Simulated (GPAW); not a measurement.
# NaHO (R3m): G0W0 on several meshes in GPAW

Aim: the GW shift of NaHO (R3m) against the k mesh.

Program: GPAW 26.7.0. Level of theory: LDA and many-body steps on it, plane waves. Results are calculated unless marked as measured.

## (1) Starting point

Symmetry: R3m, No. 160, trigonal system. The conventional cell has a = 3.811 Å, b = 3.811 Å, c = 7.622 Å, α = 90.00°, β = 90.00°, γ = 120.00°. Nearest to Na lie 3 H at 2.26 Å and 6 O at 2.44 to 2.65 Å. Nearest to H lie 1 O at 0.97 Å and 3 Na at 2.26 Å. O has 1 H at 0.97 Å and 6 Na at 2.44 to 2.65 Å nearest. Farther neighbours and most contacts between anions are not listed.

As a file:

```cif
data_structure
_symmetry_space_group_name_H-M 'P 1'
_symmetry_Int_Tables_number 1
_cell_length_a 3.3610
_cell_length_b 3.3610
_cell_length_c 3.3610
_cell_angle_alpha 69.082
_cell_angle_beta 69.082
_cell_angle_gamma 69.082
_cell_volume 31.96
loop_
_atom_site_label
_atom_site_type_symbol
_atom_site_fract_x
_atom_site_fract_y
_atom_site_fract_z
_atom_site_occupancy
Na1 Na 0.01403 0.01403 0.01403 1
H2 H 0.61331 0.61331 0.61331 1
O3 O 0.48587 0.48587 0.48587 1
```

The cell and positions are those that the Materials Project relaxed with its own functionals (PBE, PBE+U or r2SCAN), kept fixed.

## (2) Empty states on the mesh, 4×4×4 mesh, 215 bands

This step: GPAW 26.7.0; DFT, LDA, plane waves, PAW.

The sums over transitions need many empty states on a uniform mesh; this step solves for them.

run.py

```python
import json
import numpy as np
from gpaw.mpi import world
from gpaw import GPAW

calc = GPAW('gs.gpw').fixed_density(kpts={'size': (4, 4, 4), 'gamma': True},
    parallel={'domain': 1, 'band': 1},
    txt='nscf.txt')
calc.diagonalize_full_hamiltonian(nbands=215)
calc.write('full.gpw', mode='all')
res = {}
kpts = calc.get_ibz_k_points()
res['kpts'] = kpts
res['eigenvalues'] = [calc.get_eigenvalues(kpt=k) for k in range(len(kpts))]
res['n_electrons'] = calc.get_number_of_electrons()

if world.rank == 0:
    with open('result.json', 'w') as f:
        json.dump(res, f, default=lambda x: x.tolist())
```

Started as:

```console
> mpirun -n 4 gpaw python run.py
```

Numbers of over 12 decimals in the logs are rounded to 6 here.

Log:

```text
Diagonalizing LCAO Hamiltonian
Converting LCAO to pw mode
convergence criteria:
- Maximum integral of absolute [eigenst]ate change: 4e-08 eV^2 / valence electron
maximum number of iterations: 100

SCF iterations
|iter     |     time |      energy | eigst |  dens |
|iter:   1|  |             | +1.66 |       |
|iter:   2|  |             | +0.15 |       |
|iter:   3|  |             | -2.36 |       |
|iter:   4|  |             | -4.29 |       |
|iter:   5|  |             | -6.14 |       |
|iter:   6|  |             | -7.53c|       |
SCF steps: 6
  __  _  _
 | _ |_)|_||  |
 |__||  | ||/\| - 26.7.0

Input parameters:
  mode=PW(ecut=600.0),
  convergence={'density': 1e-06, 'bands': -3},
  gpts=array([20, 20, 20]),
  kpts=MonkhorstPack(size=(4, 4, 4), gamma=True),
  maxiter=100,
  nbands=14,
  occupations=Occupations(name='fermi-dirac', width=0.001, fixmagmom=False),
  parallel={'domain': 1, 'band': 1},
  xc=XC(name='LDA')
Matrix size: 1073x1073
# Writing to full.gpw (mode='all')
  [... matrices ...]

timing:  # [seconds]
  Total: 6.147  # ━━━━━━━━━━━━━━━━━━━━━━━━━━━━━━━━━━━━━━━━━━━━━━━━━━━━━━━━━━━
```

Elapsed: 9.1 s, on 4 MPI ranks of Arm Neoverse V1, shared host; peak memory 1.2 GiB.

This step gave:

```yaml
gap: 3.081 eV
k_of_the_valence_top: 0, 0, 0
k_of_the_conduction_bottom: 0, 0, 0
least_direct_gap: 3.081 eV
k_points_computed: 13
lowest_point_of_the_top_converged_band_above_the_valence_top: 194.5443 eV
```

On this mesh the gap is 3.081 eV.

## (3) 4×4×4

Now the one-shot GW correction: screening in the RPA, then the self-energy of the levels asked for.

This step: G0W0 on LDA, plane waves, PAW.

run.py

```python
import json
import numpy as np
from gpaw.mpi import world
from gpaw.response.g0w0 import G0W0

gw = G0W0('full.gpw',
    filename='gw',
    kpts=[0],
    bands=(5, 9),
    ecut=60,
    nbands=33,
    integrate_gamma='WS',
    ppa=True)
gw.calculate()
res = {mode: {k: v for k, v in r.items() if k != 'sigma_eskwn'}
       for mode, r in gw.all_results.items()}

if world.rank == 0:
    with open('result.json', 'w') as f:
        json.dump(res, f, default=lambda x: x.tolist())
```

Started as:

```console
> mpirun -n 4 gpaw python run.py
```

Log:

```text
Using integrator: PointIntegrator
FrequencyGridDescriptor(from 0.000+0.000j to 0.000+27.211j eV, 2 points)
Nonperiodic BCs:  [False False False]
Using integrator: PointIntegrator
FrequencyGridDescriptor(from 0.000+0.000j to 0.000+27.211j eV, 2 points)
Nonperiodic BCs:  [False False False]
  ___  _ _ _
 |   || | | |
 | | || | | |
 |__ ||_____|
 |___|

BZ k-points: Symmetries present (total): 6

  [... matrices ...]
64 k-points: 4 x 4 x 4 Monkhorst-Pack grid + [1/8,1/8,1/8]
13 k-points in the irreducible part of the Brillouin zone
       k-points in crystal coordinates                weights
   0:     0.00000000    0.00000000    0.00000000          1/64
   1:     0.25000000    0.00000000   -0.25000000          6/64
   2:     0.25000000    0.00000000    0.00000000          6/64
   3:     0.25000000    0.25000000   -0.25000000          6/64
   4:     0.25000000    0.25000000    0.00000000          6/64
   5:     0.25000000    0.25000000    0.25000000          2/64
   6:     0.50000000    0.00000000    0.00000000          3/64
   7:     0.50000000    0.25000000   -0.25000000          6/64
   8:     0.50000000    0.25000000    0.00000000         12/64
   9:     0.50000000    0.25000000    0.25000000          6/64
          ...
  12:     0.50000000    0.50000000    0.50000000          1/64

Distributing spins, k-points and bands (1 x 1 x 4) over 4 processes
Number of blocks: 1

Quasi particle states:
k-points (IBZ indices): [0]
Band range: (5, 9)
  [... matrices ...]
Computational parameters:
Plane wave cut-off: 60 eV
Number of bands: 33
Coulomb cutoff: None
Broadening: 0.1 eV

fxc modes: GW
Kernel: RPA
Using Godby-Needs plasmon-pole approximation:
  Fitting energy: i*E0, E0 = 1.000 Hartree
Summing all q:

Calculating screened Coulomb potential
No Coulomb truncation
FrequencyGridDescriptor(from 0.000+0.000j to 0.000+27.211j eV, 2 points)
Removing empty qpoint cache files...

Calculating chi0 body with:
    Ground state adapter containing:
    Number of spins: 1
    Number of kpoints: 64
    Number of irreducible kpoints: 13
    Number of completely occupied states: 7
    Number of partially occupied states: 7
    Occupied states memory: 0.8544921875 M / cpu

    Linear response parametrization:
    q_c: [0.0, 0.0, 0.0]
    Number of frequency points: 2
    Planewave cutoff: 60.0
    Number of bands: 33
    Number of planewaves: 33
    Broadening (eta): 1e-06
    comm.size: 4
    kncomm.size: 4
    blockcomm.size: 1

    Memory estimate of potentially large arrays:
        chi0_wGG: 0.033234 M / cpu
Integrating chi0 body.

Symmetries of q_c:
    Direct symmetries (Uq -> q): 6
    Indirect symmetries (TUq -> q): 6
In total 12 allowed symmetries.

  [... matrices ...]
13 groups of equivalent kpoints. 79.6875% reduction.

Integral kind: response function
Integrating chi0 head and wings.

Symmetries of q_c:
    Direct symmetries (Uq -> q): 6
    Indirect symmetries (TUq -> q): 6
In total 12 allowed symmetries.

  [... matrices ...]
13 groups of equivalent kpoints. 79.6875% reduction.

Integral kind: response function wings

Calculating chi0 body with:
    Ground state adapter containing:
    Number of spins: 1
    Number of kpoints: 64
    Number of irreducible kpoints: 13
    Number of completely occupied states: 7
    Number of partially occupied states: 7
    Occupied states memory: 0.8544921875 M / cpu

    Linear response parametrization:
[... the further q-points ...]

Results:
f:      Occupation numbers
eps:     KS-eigenvalues [eV]
vxc:     KS vxc [eV]
exx:     Exact exchange [eV]
sigma:   Self-energies [eV]
dsigma:  Self-energy derivatives
Z:       Renormalization factors
qp:      QP-energies [eV]

k-point 0 (0): (0.000, 0.000, 0.000)                GW
band       f     eps     vxc     exx   sigma  dsigma       Z      qp
                                                                   GW
   5   1.000  -0.747 -20.040 -25.715   4.203  -0.259   0.794  -1.916
   6   1.000  -0.747 -20.040 -25.715   4.203  -0.259   0.794  -1.916
   7   0.000   2.334 -10.957  -6.376  -2.804  -0.156   0.865   3.872
   8   0.000  12.067  -7.755  -2.346  -3.323  -0.159   0.863  13.867
```

Elapsed: 7.4 s, on 4 MPI ranks; peak memory 1 GiB.

Numbers from this step:

| Quantity | Value |
| --- | --- |
| G0W0 gap on the points computed | 5.788 eV |
| least direct G0W0 gap on the computed points | 5.788 eV |
| Z at the valence top | 0.7940 |
| Z at the conduction bottom | 0.8651 |
| starting gap on the mesh | 3.081 eV |
| k of the valence top | 0, 0, 0 |
| k of the conduction bottom | 0, 0, 0 |

The gap on the mesh goes from 3.08 eV to 5.79 eV, a correction of +2.71 eV.

## (4) Empty states on the mesh, 6×6×6 mesh, 43 bands

This step: DFT, LDA, plane waves, PAW.

run.py

```python
import json
import numpy as np
from gpaw.mpi import world
from gpaw import GPAW

calc = GPAW('gs.gpw').fixed_density(kpts={'size': (6, 6, 6), 'gamma': True},
    nbands=50,
    convergence={'bands': 43},
    txt='nscf.txt')
calc.write('full.gpw', mode='all')
res = {}
kpts = calc.get_ibz_k_points()
res['kpts'] = kpts
res['eigenvalues'] = [calc.get_eigenvalues(kpt=k) for k in range(len(kpts))]
res['n_electrons'] = calc.get_number_of_electrons()

if world.rank == 0:
    with open('result.json', 'w') as f:
        json.dump(res, f, default=lambda x: x.tolist())
```

Started as:

```console
> mpirun -n 4 gpaw python run.py
```

Log:

```text
Diagonalizing LCAO Hamiltonian
Converting LCAO to pw mode
convergence criteria:
- Maximum integral of absolute [eigenst]ate change: 4e-08 eV^2 / valence electron
maximum number of iterations: 100

SCF iterations
|iter     |     time |      energy | eigst |  dens |
|iter:   1|  |             | +4.02 |       |
|iter:   2|  |             | +2.67 |       |
|iter:   3|  |             | +1.56 |       |
[...]
|iter:  10|  |             | -6.12 |       |
|iter:  11|  |             | -7.03 |       |
|iter:  12|  |             | -7.67c|       |
SCF steps: 12
  __  _  _
 | _ |_)|_||  |
 |__||  | ||/\| - 26.7.0

Input parameters:
  mode=PW(ecut=600.0),
  convergence={'bands': 43},
  gpts=array([20, 20, 20]),
  kpts=MonkhorstPack(size=(6, 6, 6), gamma=True),
  maxiter=100,
  nbands=50,
  occupations=Occupations(name='fermi-dirac', width=0.001, fixmagmom=False),
  parallel={},
  xc=XC(name='LDA')
# Writing to full.gpw (mode='all')
  [... matrices ...]

timing:  # [seconds]
  Total: 0.035  # ━━━━━━━━━━━━━━━━━━━━━━━━━━━━━━━━━━━━━━━━━━━━━━━━━━━━━━━━━━━
```

Run time: 9.4 s. Hardware: 4 MPI ranks; peak memory 0.76 GiB; 37 s of CPU time.

Numbers from this step:

- gap: 3.081 eV
- k of the valence top: 0, 0, 0
- k of the conduction bottom: 0, 0, 0
- least direct gap: 3.081 eV
- k points computed: 32
- lowest point of the top converged band, above the valence top: 55.5704 eV

On this mesh the gap is 3.081 eV.

## (5) 6×6×6

This step: G0W0 on LDA, plane waves, PAW.

run.py

```python
import json
import numpy as np
from gpaw.mpi import world
from gpaw.response.g0w0 import G0W0

gw = G0W0('full.gpw',
    filename='gw',
    kpts=[0],
    bands=(5, 9),
    ecut=60,
    nbands=33,
    integrate_gamma='WS',
    ppa=True)
gw.calculate()
res = {mode: {k: v for k, v in r.items() if k != 'sigma_eskwn'}
       for mode, r in gw.all_results.items()}

if world.rank == 0:
    with open('result.json', 'w') as f:
        json.dump(res, f, default=lambda x: x.tolist())
```

Started as:

```console
> mpirun -n 4 gpaw python run.py
```

Log:

```text
Using integrator: PointIntegrator
FrequencyGridDescriptor(from 0.000+0.000j to 0.000+27.211j eV, 2 points)
Nonperiodic BCs:  [False False False]
Using integrator: PointIntegrator
FrequencyGridDescriptor(from 0.000+0.000j to 0.000+27.211j eV, 2 points)
Nonperiodic BCs:  [False False False]
  ___  _ _ _
 |   || | | |
 | | || | | |
 |__ ||_____|
 |___|

BZ k-points: Symmetries present (total): 6

  [... matrices ...]
216 k-points: 6 x 6 x 6 Monkhorst-Pack grid + [1/12,1/12,1/12]
32 k-points in the irreducible part of the Brillouin zone
       k-points in crystal coordinates                weights
   0:     0.00000000    0.00000000    0.00000000          1/216
   1:     0.16666667    0.00000000   -0.16666667          6/216
   2:     0.16666667    0.00000000    0.00000000          6/216
[...]
9:     0.33333333    0.00000000    0.00000000          6/216
          ...
  31:     0.50000000    0.50000000    0.50000000          1/216

Distributing spins, k-points and bands (1 x 1 x 4) over 4 processes
Number of blocks: 1

Quasi particle states:
k-points (IBZ indices): [0]
Band range: (5, 9)
  [... matrices ...]
Computational parameters:
Plane wave cut-off: 60 eV
Number of bands: 33
Coulomb cutoff: None
Broadening: 0.1 eV

fxc modes: GW
Kernel: RPA
Using Godby-Needs plasmon-pole approximation:
  Fitting energy: i*E0, E0 = 1.000 Hartree
Summing all q:

Calculating screened Coulomb potential
No Coulomb truncation
FrequencyGridDescriptor(from 0.000+0.000j to 0.000+27.211j eV, 2 points)
Removing empty qpoint cache files...

Calculating chi0 body with:
    Ground state adapter containing:
    Number of spins: 1
    Number of kpoints: 216
    Number of irreducible kpoints: 32
    Number of completely occupied states: 7
    Number of partially occupied states: 7
    Occupied states memory: 0.8544921875 M / cpu

    Linear response parametrization:
    q_c: [1.3877787807814457e-17, 1.3877787807814457e-17, 1.3877787807814457e-17]
    Number of frequency points: 2
    Planewave cutoff: 60.0
    Number of bands: 33
    Number of planewaves: 33
    Broadening (eta): 1e-06
    comm.size: 4
    kncomm.size: 4
    blockcomm.size: 1

    Memory estimate of potentially large arrays:
        chi0_wGG: 0.033234 M / cpu
Integrating chi0 body.

Symmetries of q_c:
    Direct symmetries (Uq -> q): 6
    Indirect symmetries (TUq -> q): 6
In total 12 allowed symmetries.

  [... matrices ...]
32 groups of equivalent kpoints. 85.185185% reduction.

Integral kind: response function
Integrating chi0 head and wings.

Symmetries of q_c:
    Direct symmetries (Uq -> q): 6
    Indirect symmetries (TUq -> q): 6
In total 12 allowed symmetries.

  [... matrices ...]
32 groups of equivalent kpoints. 85.185185% reduction.

Integral kind: response function wings

Calculating chi0 body with:
    Ground state adapter containing:
    Number of spins: 1
    Number of kpoints: 216
    Number of irreducible kpoints: 32
    Number of completely occupied states: 7
    Number of partially occupied states: 7
[... the further q-points ...]

Results:
f:      Occupation numbers
eps:     KS-eigenvalues [eV]
vxc:     KS vxc [eV]
exx:     Exact exchange [eV]
sigma:   Self-energies [eV]
dsigma:  Self-energy derivatives
Z:       Renormalization factors
qp:      QP-energies [eV]

k-point 0 (0): (0.000, 0.000, 0.000)                GW
band       f     eps     vxc     exx   sigma  dsigma       Z      qp
                                                                   GW
   5   1.000  -0.747 -20.040 -25.687   4.180  -0.258   0.795  -1.912
   6   1.000  -0.747 -20.040 -25.687   4.180  -0.258   0.795  -1.912
   7   0.000   2.334 -10.957  -6.428  -2.760  -0.154   0.867   3.868
   8   0.000  12.067  -7.755  -2.350  -3.313  -0.156   0.865  13.877
```

Elapsed: 32 s, on 4 MPI ranks; peak memory 1 GiB; 2.1 min of CPU time.

This step gave:

```yaml
g0w0_gap_on_the_points_computed: 5.780 eV
least_direct_g0w0_gap_on_the_computed_points: 5.780 eV
z_at_the_valence_top: 0.7946
z_at_the_conduction_bottom: 0.8665
starting_gap_on_the_mesh: 3.081 eV
k_of_the_valence_top: 0, 0, 0
k_of_the_conduction_bottom: 0, 0, 0
```

Against G0W0 in GPAW (4×4×4 mesh, 33 bands, screening to 60 eV, Godby-Needs plasmon pole), the gap moves by −0.008 eV.

## (6) The runs together

Times are wall times on 4 MPI ranks of Arm Neoverse V1, shared host, good to a factor of about two.

| run | mesh | bands | screening cutoff (eV) | DFT gap (eV) | gap on the mesh (eV) | direct (eV) | time |
| --- | --- | --- | --- | --- | --- | --- | --- |
| 4×4×4 | 4×4×4 | 33 | 60 | 3.081 | 5.788 | 5.788 | 7.4 s |
| 6×6×6 | 6×6×6 | 33 | 60 | 3.081 | 5.780 | 5.780 | 32 s |

## (7) What came out

```
4×4×4        : 5.788 eV
6×6×6        : 5.780 eV
known limits : not at the basis limit; coarse k mesh
```

What this shows: 6×6×6: −0.008 eV against 4×4×4. Bands and cutoff are finite, so the gap is not at the basis limit. The miss can reach some tenths of an eV and take either sign; the mesh is an error of its own. These stock PAW sets were not made for GW. In the G0W0 runs levels were corrected at 1 k point alone, so a gap called «on the mesh» is the least over those, and an edge elsewhere would be missed. The 4×4×4 mesh is coarse for this cell, which bears on the long-range parts of exchange and screening.

[Paths, hosts, dates, memory and timing lines, banners, echoed tables and standing remarks are left out of the program output.]

[Logs are printed without paths, hosts, clocks, repeated set-up lines and the standing remarks that a program may print on its own settings, such as how far it seeks lower states.]

[Runs of the session that timed out or met a known fault of the program may be left out.]

[Hosts, paths, dates, database ids (printed as entryN), source tags and the programs' standing remarks are cut or masked in the printed files.]
